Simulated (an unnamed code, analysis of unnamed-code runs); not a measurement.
# Does Rb_Sr go to the (111) surface of SrCl2?

How does the energy of Rb_Sr change with depth under the (111) face of SrCl2? Model: a cell of 36 host atoms with 1 Sr taken out and 1 Rb put in, a symmetric slab with vacuum.

Calculated with the unnamed code; plane-wave PAW DFT, PBE and LDA; a slab with vacuum, neutral defects.

This is a report of a sequence of runs, with most program output left out.

**1. Set-up**

The cell holds 36 atoms: 11 Sr, 24 Cl and 1 Rb. Its edges and angles: a = 9.899 Å, b = 9.899 Å, c = 23.000 Å, α = 90.0°, β = 90.0°, γ = 60.0°. It derives from SrCl2 (space group Fm-3m), repeated 2×2×1. Vacuum lies along c. Nearest the centre at fractional (0.501, 0.499, 0.677): Rb28 at 0.00 Å, Cl26 at 3.03 Å, Cl35 at 3.03 Å, Cl17 at 3.03 Å, Cl32 at 3.03 Å, Cl15 at 3.07 Å, Cl6 at 3.07 Å, Cl24 at 3.07 Å.

Coordinates:

```xyz
36
Lattice="9.8988 0.0000 0.0000 4.9494 8.5726 0.0000 0.0000 0.0000 23.0000" Properties=species:S:1:pos:R:3
Sr    0.0038   -0.0145   15.5761
Sr    4.9534    2.8435    7.4401
Sr    2.4795    1.4163   11.5103
Cl    2.4816    1.4156    8.4582
Cl    0.0051   -0.0122   12.5414
Cl    4.9567    2.8440   16.7066
Cl    4.9539    2.8454   10.4788
Cl    2.4815    1.4154   14.5604
Cl    0.0041   -0.0129    6.3175
Sr    2.4796    4.2712   15.5782
Sr    7.4303    7.1288    7.4443
Sr    4.9527    5.7035   11.5083
Cl    4.9519    5.6999    8.4583
Cl    2.4800    4.2718   12.5413
Cl    7.4307    7.1302   16.7024
Cl    7.4284    7.1295   10.4768
Cl    4.9534    5.7015   14.5596
Cl    2.4786    4.2726    6.3122
Sr    4.9557   -0.0124   15.5783
Sr    9.9046    2.8461    7.4430
Sr    7.4284    1.4195   11.5112
Cl    7.4270    1.4175    8.4593
Cl    4.9552   -0.0133   12.5401
Cl    9.9040    2.8434   16.7029
Cl    9.9045    2.8453   10.4763
Cl    7.4286    1.4152   14.5615
Cl    4.9557   -0.0153    6.3134
Rb    7.4297    4.2736   15.5776
Sr   12.3791    7.1325    7.4414
Sr    9.9051    5.7021   11.5121
Cl    9.9063    5.7021    8.4594
Cl    7.4303    4.2752   12.5429
Cl   12.3795    7.1301   16.7060
Cl   12.3797    7.1317   10.4785
Cl    9.9060    5.7017   14.5603
Cl    7.4294    4.2748    6.3174
```

The cell's shortest repeat is 9.9 Å.

**2. The clean slab**

The slab is cut stoichiometric, symmetric and without a dipole, at the in-plane lattice of the database's bulk structure, and all its atoms relax. Miller indices refer to pymatgen's conventional standard cell, whose axes can be ordered otherwise than in the space-group symbol.

File slab/input.yaml:

```yaml
crystal:
  lattice:
    - [4.94939, 0.0, 0.0]
    - [2.474695, 4.286298, 0.0]
    - [0.0, 0.0, 23.0]
  atoms:
    - { symbol: Sr, position: [0.0, 0.0, 0.6757026] }
    - { symbol: Sr, position: [0.6666667, 0.6666667, 0.3242974] }
    - { symbol: Sr, position: [0.3333333, 0.3333333, 0.5] }
    - { symbol: Cl, position: [0.3333333, 0.3333333, 0.368223] }
    - { symbol: Cl, position: [0.0, 0.0, 0.5439257] }
    - { symbol: Cl, position: [0.6666667, 0.6666667, 0.7196283] }
    - { symbol: Cl, position: [0.6666667, 0.6666667, 0.4560743] }
    - { symbol: Cl, position: [0.3333333, 0.3333333, 0.631777] }
    - { symbol: Cl, position: [0.0, 0.0, 0.2803717] }
basis:
  ecutwfc: 420
  xc_grid: 2
hamiltonian:
  xc: pbe
kpoints:
  mp_grid: { grid: [4, 4, 1] }
scf:
  occupations: { method: fermi_dirac, width: 0.01 }
  max_iter: 80
relax:
  f_tol: 0.01
  max_steps: 100
  random_displacement: { amplitude: 0.03, seed: 6722 }
output:
  forces: true
  eigenvalues: true
```

Command:

```
dft run input.yaml --threads 4 --pin off --max-ram 10362MiB --backend cpu --events-out ev --progress --plain --runs-dir out
```

The job ended after 26 s (4 threads of Arm Neoverse V1, shared host; peak memory 0.88 GiB).

The steps of the relaxation:

```csv
step,energy less that of the first step (eV),largest force component (eV/Å)
1,0.0000,0.2743
2,-0.0286,0.1984
3,-0.0377,0.0245
4,-0.0382,0.0049
```

The atoms that moved most (Å, from the sites as typed, ahead of the random displacement, the mean shift of all atoms taken out):

```
atom     dx     dy      dz  length
 Cl6  0.001  0.000   0.142   0.142
 Cl9  0.001  0.000  -0.141   0.141
 Sr1  0.000  0.000   0.025   0.025
 Sr2  0.000  0.000  -0.025   0.025
 Cl7  0.000  0.000  -0.022   0.022
 Cl5  0.000  0.000   0.022   0.022
 Cl4  0.000  0.000  -0.018   0.018
 Cl8  0.000  0.000   0.018   0.018
```

With the common shift taken out, atoms move by up to 0.14 Å from the bulk-cut sites, and by up to 0.14 Å along the normal.

On a dense mesh the slab's energy differs by under 1 meV an atom, so the sampling is kept; the layers are compared at one sampling, where most of this error should cancel, which was not tested.

**3. Does the supercell reconstruct?**

The clean supercell is relaxed from displaced atoms, since a reconstruction that only the larger cell allows would otherwise be counted to the defect.

File pristine.relax/input.yaml:

```yaml
crystal:
  lattice:
    - [9.89878, 0.0, 0.0]
    - [4.94939, 8.572596, 0.0]
    - [0.0, 0.0, 23.0]
  atoms:
    - { symbol: Sr, position: [0.00129076, -0.00150845, 0.67722526] }
    - { symbol: Sr, position: [0.33460347, 0.33186347, 0.32364612] }
    - { symbol: Sr, position: [0.16788172, 0.16517371, 0.50041491] }
    - { symbol: Cl, position: [0.16799192, 0.16513453, 0.36786355] }
[... 26 atom lines left out ...]
    - { symbol: Cl, position: [0.66799192, 0.66513453, 0.36786355] }
    - { symbol: Cl, position: [0.50126669, 0.4984463, 0.5452929] }
    - { symbol: Cl, position: [0.8346758, 0.83182737, 0.72620755] }
    - { symbol: Cl, position: [0.83461161, 0.83176177, 0.4555316] }
    - { symbol: Cl, position: [0.66797497, 0.66510396, 0.63298496] }
    - { symbol: Cl, position: [0.50138233, 0.49850808, 0.27466334] }
basis:
  ecutwfc: 420
  xc_grid: 2
hamiltonian:
  xc: pbe
kpoints:
  mp_grid: { grid: [2, 2, 1] }
scf:
  occupations: { method: fermi_dirac, width: 0.01 }
  max_iter: 100
output:
  forces: true
relax:
  f_tol: 0.015
  max_steps: 80
  random_displacement: { amplitude: 0.05, seed: 6731 }
```

Wall time 88 s (4 threads); peak memory 5.9 GiB; 5.6 min of CPU time.

Atoms end at most 0.01 Å from the small cell's positions, so the small cell's structure is at least a local minimum.

**4. The defect, layer by layer**

Each layer's defect is relaxed from random displacements. Layer 1 is shown in full.

File layer1_M1.relax/input.yaml:

```yaml
crystal:
  lattice:
    - [9.89878, 0.0, 0.0]
    - [4.94939, 8.572596, 0.0]
    - [0.0, 0.0, 23.0]
  atoms:
    - { symbol: Sr, position: [0.00122933, -0.00168847, 0.67722253] }
    - { symbol: Sr, position: [0.33455489, 0.33169269, 0.32348153] }
    - { symbol: Sr, position: [0.16787821, 0.16521412, 0.50044702] }
    - { symbol: Cl, position: [0.16813183, 0.1651347, 0.36774934] }
    - { symbol: Cl, position: [0.00122762, -0.00142436, 0.54527649] }
    - { symbol: Cl, position: [0.33486708, 0.33175101, 0.72637425] }
    - { symbol: Cl, position: [0.33449342, 0.33191882, 0.4555984] }
    - { symbol: Cl, position: [0.1681372, 0.16510922, 0.633063] }
[... 24 atom lines left out ...]
    - { symbol: Cl, position: [0.83473929, 0.83173698, 0.72634743] }
    - { symbol: Cl, position: [0.83466294, 0.83192315, 0.45558813] }
    - { symbol: Cl, position: [0.66817536, 0.66510273, 0.63305714] }
    - { symbol: Cl, position: [0.50120402, 0.49866387, 0.27466861] }
basis:
  ecutwfc: 420
  xc_grid: 2
hamiltonian:
  xc: pbe
kpoints:
  mp_grid: { grid: [2, 2, 1] }
magnetization:
  spin_polarized: true
  initial_magnetization: 1
  spin_locking: { lock_magnetization: hard }
scf:
  occupations: { method: fermi_dirac, width: 0.01 }
  max_iter: 100
output:
  forces: true
relax:
  f_tol: 0.03
  max_steps: 90
  random_displacement: { amplitude: 0.05, seed: 6723 }
```

Elapsed: 13 min, on 4 threads; peak memory 6.8 GiB.

Relaxation path:

```csv
step,energy less that of the first step (eV),largest force component (eV/Å)
1,0.0000,0.6943
2,-0.4904,0.2732
3,-0.6345,0.0881
4,-0.6561,0.0335
5,-0.6585,0.0277
```

The atoms that moved most (Å, from the sites as typed, ahead of the random displacement, the mean shift of all atoms taken out):

| atom | dx | dy | dz | length |
| --- | --- | --- | --- | --- |
| Rb28 | -0.001 | 0.003 | 0.570 | 0.570 |
| Cl15 | -0.003 | 0.385 | 0.160 | 0.417 |
| Cl24 | 0.332 | -0.190 | 0.160 | 0.414 |
| Cl6 | -0.333 | -0.188 | 0.154 | 0.412 |
| Cl8 | -0.002 | 0.001 | -0.173 | 0.173 |
| Sr3 | 0.000 | -0.001 | -0.096 | 0.096 |
| Cl17 | -0.078 | 0.047 | 0.007 | 0.091 |
| Cl35 | 0.076 | 0.047 | 0.007 | 0.090 |

The relaxed structure:

```xyz
36
Lattice="9.8988 0.0000 0.0000 4.9494 8.5726 0.0000 0.0000 0.0000 23.0000" Properties=species:S:1:pos:R:3
Sr    0.0395    0.0159   15.5506
Sr    4.9557    2.8517    7.4042
Sr    2.4720    1.4187   11.4082
Cl    2.4727    1.4175    8.3820
Cl   -0.0003   -0.0089   12.4769
Cl    4.6158    2.6592   16.8541
Cl    4.9440    2.8452   10.4226
Cl    2.4720    1.4200   14.3815
Cl   -0.0051   -0.0156    6.2774
Sr    2.4708    4.2294   15.5516
Sr    7.4226    7.1224    7.4041
Sr    4.9600    5.6975   11.5230
Cl    4.9536    5.7004    8.4269
Cl    2.4724    4.2739   12.4767
Cl    7.4201    7.5186   16.8560
Cl    7.4218    7.1368   10.4222
Cl    4.8678    5.7512   14.5609
Cl    2.4745    4.2800    6.2767
Sr    4.9027    0.0164   15.5523
Sr    9.8874    2.8516    7.4038
Sr    7.4219    1.4334   11.5219
Cl    7.4211    1.4242    8.4246
Cl    4.9444   -0.0091   12.4769
Cl   10.2277    2.6562   16.8568
Cl    9.8998    2.8450   10.4219
Cl    7.4210    1.3297   14.5616
Cl    4.9498   -0.0136    6.2762
Rb    7.4209    4.2795   16.1416
Sr   12.3730    7.1326    7.4321
Sr    9.8835    5.6968   11.5222
Cl    9.8914    5.7013    8.4250
Cl    7.4223    4.2757   12.4583
Cl   12.3695    7.1385   16.7390
Cl   12.3712    7.1333   10.4475
Cl    9.9744    5.7519   14.5615
Cl    7.4209    4.2764    6.2546
```

Neighbours of Rb28 at the end:

```
atom  distance (Å)
 Cl6         3.317
Cl15         3.317
Cl24         3.320
Cl17         3.344
Cl35         3.344
Cl26         3.346
Cl32         3.683
Sr19         4.983
 Sr1         4.983
Sr10         4.984
```

All relaxations:

```
layer  depth (Å)  moment (μB)    outcome  structures computed  largest displacement from the input (Å)     time
    1       1.13            1  converged                    5                                     0.57   13 min
    2       5.20            1  converged                    4                                     0.23  4.8 min
```

The relaxation ends 18 meV an atom lower than the displaced start, with a largest force component of 0.028 eV/Å.

**5. Energies and states**

Single points on the relaxed structures give the energies, all at one sampling, and show where the defect's states lie.

File layer1_M1.point.pbe/input.yaml:

```yaml
crystal:
  lattice:
    - [9.89878, 0.0, 0.0]
    - [4.94939, 8.572596, 0.0]
    - [0.0, 0.0, 23.0]
  atoms:
    - { symbol: Sr, position: [0.00306267, 0.00185758, 0.67611187] }
    - { symbol: Sr, position: [0.33430603, 0.33265496, 0.32192348] }
[... 14 atom lines left out ...]
    - { symbol: Cl, position: [0.15631147, 0.67088705, 0.63308407] }
[... 6 atom lines left out ...]
    - { symbol: Cl, position: [0.8783095, 0.30984224, 0.73290597] }
[... 1 atom line left out ...]
    - { symbol: Cl, position: [0.67213109, 0.15510602, 0.63311475] }
[... 1 atom line left out ...]
    - { symbol: Rb, position: [0.50007373, 0.49920511, 0.70181036] }
[... 3 atom lines left out ...]
    - { symbol: Cl, position: [0.50043702, 0.4987663, 0.54166677] }
[... 2 atom lines left out ...]
    - { symbol: Cl, position: [0.67215851, 0.67096505, 0.63310855] }
    - { symbol: Cl, position: [0.50025474, 0.49884833, 0.27193995] }
basis:
  ecutwfc: 420
  xc_grid: 2
hamiltonian:
  xc: pbe
kpoints:
  mp_grid: { grid: [2, 2, 1] }
magnetization:
  spin_polarized: true
  initial_magnetization: 1
  spin_locking: { lock_magnetization: hard }
scf:
  occupations: { method: fermi_dirac, width: 0.01 }
  max_iter: 100
output:
  forces: true
  eigenvalues: true
  eigenstates: { localisation: true }
  populations: true
  efg: {}
checkpoint:
  write: "../layer1_M1.point.pbe.run"
  compress: false
  write_wavefunctions: false
  write_every: 100000
```

Run time: 2.8 min. Hardware: 4 threads; peak memory 6.9 GiB.

States next to the filling edge at the first k-point, on the run's own zero (eigenstates.tsv). The participation number counts the atoms that a state is spread over, of 36; bands count from 0.

```
spin  band  energy (eV)  occupation  participation  largest share on  share
down   137       -2.052        1.00            7.6              Cl15   0.23
down   138       -2.001        1.00           13.1               Cl8   0.13
down   139       -1.998        1.00            7.9               Cl6   0.26
down   140       -1.997        1.00            7.9              Cl24   0.25
down   141       -1.914        0.58            9.0              Cl24   0.26
down   142       -1.914        0.57            9.0              Cl15   0.27
down   143       -1.851        0.00            9.8              Cl33   0.23
down   144        3.320        0.00           26.3              Cl36   0.07
down   145        3.713        0.00           21.3              Cl33   0.10
down   146        3.821        0.00           24.2              Sr30   0.08
down   147        3.821        0.00           24.2               Sr3   0.08
  up   138       -2.088        1.00           10.1              Cl36   0.22
  up   139       -2.068        1.00            8.1               Cl6   0.24
  up   140       -2.068        1.00            8.0              Cl24   0.22
  up   141       -1.966        1.00           17.1               Cl9   0.13
  up   142       -1.966        1.00           17.2              Cl18   0.15
  up   143       -1.948        1.00           21.7              Cl36   0.09
  up   144        3.315        0.00           26.7              Cl36   0.07
  up   145        3.702        0.00           21.3              Cl33   0.10
  up   146        3.818        0.00           24.3               Sr3   0.08
  up   147        3.818        0.00           24.3               Sr3   0.08
  up   148        3.890        0.00           24.6              Sr21   0.07
```

Löwdin populations of the atoms near the centre, and their excess over far atoms of the same element, which can also hold differences between inequivalent host sites (the log counts sites from 0):

```
atom  distance from the centre (Å)  electrons  excess
Rb28                          0.56      8.211       -
Cl35                          3.11      7.680  -0.049
Cl26                          3.11      7.679  -0.050
Cl32                          3.12      7.675  -0.054
Cl17                          3.13      7.680  -0.049
Cl24                          3.48      7.678  -0.051
 Cl6                          3.49      7.679  -0.050
Cl15                          3.49      7.679  -0.050
```

The largest moments in the atoms' spheres: Cl33 0.13, Cl24 0.09, Cl6 0.09, Cl15 0.09, Cl26 0.07, Cl32 0.07 μB.

Contact couplings A = (2/3) μ0 ge μB gN μN ρs / (2S h), for each element's most abundant magnetic isotope:

```csv
atom,isotope,distance from the centre (Å),contact spin density (e/Å³),A (MHz)
Cl32,35Cl,3.12,0.0428,2.8
Cl33,35Cl,5.82,0.0359,2.3
Rb28,85Rb,0.56,-0.0259,-1.7
Cl26,35Cl,3.11,0.0235,1.5
Cl35,35Cl,3.11,0.0231,1.5
Cl17,35Cl,3.13,0.0230,1.5
Sr19,87Sr,4.95,-0.0451,1.3
Sr1,87Sr,4.94,-0.0450,1.3
Sr10,87Sr,4.94,-0.0447,1.3
Cl8,35Cl,5.83,0.0158,1.0
```

Against the clean slab and Sr (fcc) and Rb (bcc):

```csv
layer,depth (Å),total moment (μB),formation energy (eV),against the deepest layer (eV)
1,1.13,1,4.24,-0.31
2,5.20,1,4.55,0.00
```

**6. The same structures under LDA**

LDA on the same structures tests whether the order of the layers belongs to the functional.

layer1_M1.point.lda/input.yaml, as its differences from layer1_M1.point.pbe/input.yaml of step 5:

```diff
@@ -25,3 +25,3 @@
 hamiltonian:
-  xc: pbe
+  xc: lda
 kpoints:
@@ -40,5 +40,4 @@
   populations: true
-  efg: {}
 checkpoint:
-  write: "../layer1_M1.point.pbe.run"
+  write: "../layer1_M1.point.lda.run"
   compress: false
```

The job ended after 2.4 min (4 threads; peak memory 6.7 GiB).

Against the clean slab and Sr (fcc) and Rb (bcc):

```
layer  depth (Å)  total moment (μB)  formation energy (eV)  against the deepest layer (eV)
    1       1.13                  1                   4.31                           -0.28
    2       5.20                  1                   4.60                            0.00
```

The highest layer obtained now stands −0.28 eV from the deepest, against −0.31 eV before.

**7. Outcome**

| Property | Result |
| --- | --- |
| highest less deepest of the layers obtained (PBE) | -0.31 eV |
| layer of the lowest energy (PBE) | 1 |
| highest less deepest of the layers obtained (LDA) | -0.28 eV |
| layer of the lowest energy (LDA) | 1 |

Under PBE Rb_Sr is 0.31 eV lower in layer 1 than in layer 2, 5.2 Å down, so it segregates to the surface. At 600 K the Boltzmann factor between the best layer and the deepest is about 368 a site, entropy of vibration left out. The functionals give the same layer as lowest. The clean slab's gap at this sampling is 5.19 eV. Limits: neutral states alone; one site a layer, which need not be the same crystallographic site in every layer, at most four layers; one defect on one side of the slab, 9.9 Å from its images and with no dipole correction; the deepest layer of so thin a slab is not yet bulk, and the thickness was not varied; the in-plane lattice is the database's, not relaxed here; no adsorbates, no temperature.

[Logs are printed without paths, hosts, clocks, repeated set-up lines and the standing remarks that a program may print on its own settings, such as how far it seeks lower states.]

[Hosts, paths, dates, database ids (printed as entryN), source tags and the programs' standing remarks are cut or masked in the printed files.]

[Maps of the electrostatic potential energy from the unnamed code leave out the sawtooth potential of an applied field or a dipole correction, so their vacuum need not be flat.]
